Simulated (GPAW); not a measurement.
# NaCl: what the settings do to the optical spectrum, part 2 of 2

Aim: to see which settings the spectrum of NaCl depends on, and what each costs. The cell comes from an older database entry, whose edges can differ from later determinations, mostly by under a per cent.

GPAW 26.7.0; DFT, LDA, plane-wave PAW (GPAW data sets), scalar-relativistic, RPA, optical limit.

So far. Step 5 (Long-range kernel, α = 0.8 with scissors of 1 eV): ε∞ goes from 2.44 to 2.45, the main peak goes from 8.38 to 9.16 eV and the centre of weight of the strongest loss peak goes from 17.2 to 18.0 eV, at about the same cost with the bands' step included (this step alone took 17 s, against 17 s). Kernel and scissors change together here, so their effects are mixed.

The database entry behind the starting cell differs from later determinations by our own check (an axis about 0.4 % short against later determinations), so it need not match the best structure at ambient conditions.

## (8) Tetrahedron sum (continued)

The Im ε has structure finer than the step of the table below, so its rows give means over 1 eV, whole bins alone (the curve runs from 0 to 25.0 eV). Peaks (eV: height): base run 8.4: 3.03, 11.3: 2.42; tetrahedron sum 8.3: 3.00, 11.3: 2.39.

The runs together. Table of Im ε by photon energy; means over each step:

```csv
photon energy (eV),base run,tetrahedron sum
1,0.00558,0.00552
2,0.0126,0.0124
3,0.0242,0.0237
4,0.0566,0.0534
5,0.413,0.387
6,0.937,0.928
7,1.75,1.74
8,2.73,2.75
9,2.19,2.21
10,1.88,1.90
11,2.32,2.32
12,1.96,1.95
13,1.46,1.46
14,1.11,1.12
15,0.804,0.801
16,0.648,0.671
17,0.564,0.550
18,0.550,0.532
19,0.611,0.618
20,0.515,0.530
21,0.527,0.525
22,0.363,0.362
23,0.313,0.314
24,0.336,0.340
```

ε∞ stays at 2.44, the main peak goes from 8.38 to 8.33 eV and the centre of weight of the strongest loss peak goes from 17.2 to 17.3 eV, at about the same cost with the bands' step included (this step alone took 20 s, against 17 s).

## (9) Local-field cutoff, 100 eV

Local fields come from the short-wavelength part of the response; the cutoff sets how many plane waves describe it.

File df.py:

```python
from gpaw.response.df import DielectricFunction

df = DielectricFunction('full.gpw', frequencies={'type': 'nonlinear', 'domega0': 0.03, 'omega2': 8},
                        ecut=100,
                        eta=0.15,
                        nbands=31,
                        txt='df.txt')
for direction in ['x']:
    df.get_dielectric_function(xc='RPA', direction=direction, filename=f'df_{direction}.csv')
```

The run is started by

```bash
$ OMP_NUM_THREADS=1 python df.py
```

The log of the run:

```text
Using integrator: PointIntegrator
NonLinearFrequencyDescriptor(from 0.000 to 59.487 eV, 487 points)
Nonperiodic BCs:  [False False False]
Using integrator: PointIntegrator
NonLinearFrequencyDescriptor(from 0.000 to 59.487 eV, 487 points)
Nonperiodic BCs:  [False False False]

Calculating chi0 body with:
    Ground state adapter containing:
    Number of spins: 1
    Number of kpoints: 4096
    Number of irreducible kpoints: 145
    Number of completely occupied states: 7
    Number of partially occupied states: 7

    Linear response parametrization:
    q_c: [0.0, 0.0, 0.0]
[...]
Calculating chi0 optical extensions with:
    Ground state adapter containing:
    Number of spins: 1
    Number of kpoints: 4096
    Number of irreducible kpoints: 145
    Number of completely occupied states: 7
    Number of partially occupied states: 7

    Linear response parametrization:
    Number of frequency points: 487
    Planewave cutoff: 100.0
    Number of bands: 31
    Number of planewaves: 113
    Broadening (eta): 0.15
Integrating chi0 head and wings.

Symmetries of q_c:
    Direct symmetries (Uq -> q): 48
    Indirect symmetries (TUq -> q): 0
In total 48 allowed symmetries.

145 groups of equivalent kpoints. 96.4599609375% reduction.

Integral kind: spectral function wings
```

The job ended after 21 s (1 thread of Arm Neoverse V1, shared host; peak memory 0.49 GiB).

Read-outs, printed or worked out from the files:

| Property | Result |
| --- | --- |
| electronic dielectric constant ε∞, mean over x, y and z (by symmetry where fewer were run) | 2.434 |
| main peak of Im epsilon, first axis | 8.400 eV |
| centre of weight of the strongest loss peak in the window | 17.41 eV |

The runs together. Table of Im ε by photon energy; read off at these points:

```csv
photon energy (eV),base run,"local-field cutoff, 100 eV"
0.00,0,0
0.50,0.00269,0.00263
1.00,0.00553,0.00540
1.50,0.00870,0.00849
2.00,0.0124,0.0121
2.50,0.0172,0.0167
3.00,0.0236,0.0229
3.50,0.0334,0.0322
4.00,0.0513,0.0492
4.50,0.106,0.100
5.00,0.435,0.405
5.50,0.689,0.636
6.00,0.881,0.812
6.50,1.12,1.04
7.00,1.68,1.55
7.50,2.34,2.26
8.00,2.79,2.84
8.39,3.03,3.24
8.50,2.91,3.15
9.00,2.12,2.26
9.50,1.77,1.80
10.00,1.88,1.88
10.50,2.16,2.16
11.00,2.33,2.35
11.25,2.42,2.45
11.50,2.30,2.33
12.00,1.99,1.96
12.50,1.61,1.59
13.00,1.38,1.34
13.50,1.52,1.52
14.00,1.09,1.12
14.50,0.873,0.884
15.00,0.865,0.879
15.50,0.672,0.679
16.00,0.636,0.646
16.50,0.615,0.625
17.00,0.572,0.583
17.50,0.497,0.508
18.00,0.560,0.571
18.50,0.622,0.633
19.00,0.623,0.627
19.50,0.527,0.531
20.00,0.527,0.533
20.50,0.515,0.520
21.00,0.559,0.568
21.50,0.460,0.456
22.00,0.369,0.362
22.50,0.294,0.269
23.00,0.295,0.263
23.50,0.361,0.324
24.00,0.321,0.298
24.50,0.317,0.303
```

ε∞ goes from 2.44 to 2.43, the main peak goes from 8.38 to 8.40 eV and the centre of weight of the strongest loss peak goes from 17.2 to 17.4 eV, at about the same cost with the bands' step included (this step alone took 21 s, against 17 s).

The most distinct maxima of the Im ε (base run) lie at 8.39 and 11.25 eV, the highest at 8.39 eV. 

## (10) The ladder

Missteps, static runs and runs along another axis are left out of this table.

Times include the step that made the bands; memory is that of the last step alone.

Times are for 1 thread of Arm Neoverse V1, shared host. The runs compared:

```csv
no.,run,"main peak of Im epsilon, first axis (eV)","electronic dielectric constant ε∞, mean over x, y and z (by symmetry where fewer were run)",centre of weight of the strongest loss peak in the window (eV),time,memory (GiB)
1,"dielectric function, RPA",8.378,2.442,17.18,2.5 min,0.22
2,"long-range kernel, α = 0.8 with scissors of 1 eV",9.160,2.451,18.00,2.5 min,0.22
3,scissors of 0.5 eV,8.878,2.376,17.75,2.5 min,0.22
4,tetrahedron sum,8.332,2.441,17.30,2.5 min,0.23
5,"local-field cutoff, 100 eV",8.400,2.434,17.41,2.5 min,0.49
```

## (11) Outcome

```
electronic dielectric constant ε∞, mean over x, y and z (by symmetry where fewer were run) (RPA) : 2.44
main peak of Im epsilon, first axis                                                              : 8.38 eV
centre of weight of the strongest loss peak in the window, first axis                            : 17.2 eV
```

In words: ε∞, missteps apart, moves most in “scissors of 0.5 eV” (-3 %). It changes by under 1 % in “long-range kernel, α = 0.8 with scissors of 1 eV”, “local-field cutoff, 100 eV” and “tetrahedron sum”. On the mesh the gap is 4.74 eV and the least direct gap 4.74 eV. In the base spectrum excitons and phonon-assisted transitions are missing; LDA gaps are as a rule too small, which pulls the onset down and ε∞ up. Long-range and bootstrap kernels model the attraction of electron and hole only roughly. The sum runs over mesh points, so small or evenly spaced maxima can still be ripples of the mesh.

[Machine, clock and banner lines and Python warnings are left out of the logs.]

[Logs are printed without paths, hosts, clocks, repeated set-up lines and the standing remarks that a program may print on its own settings, such as how far it seeks lower states.]

[Hosts, paths, dates, database ids (printed as entryN), source tags and the programs' standing remarks are cut or masked in the printed files.]
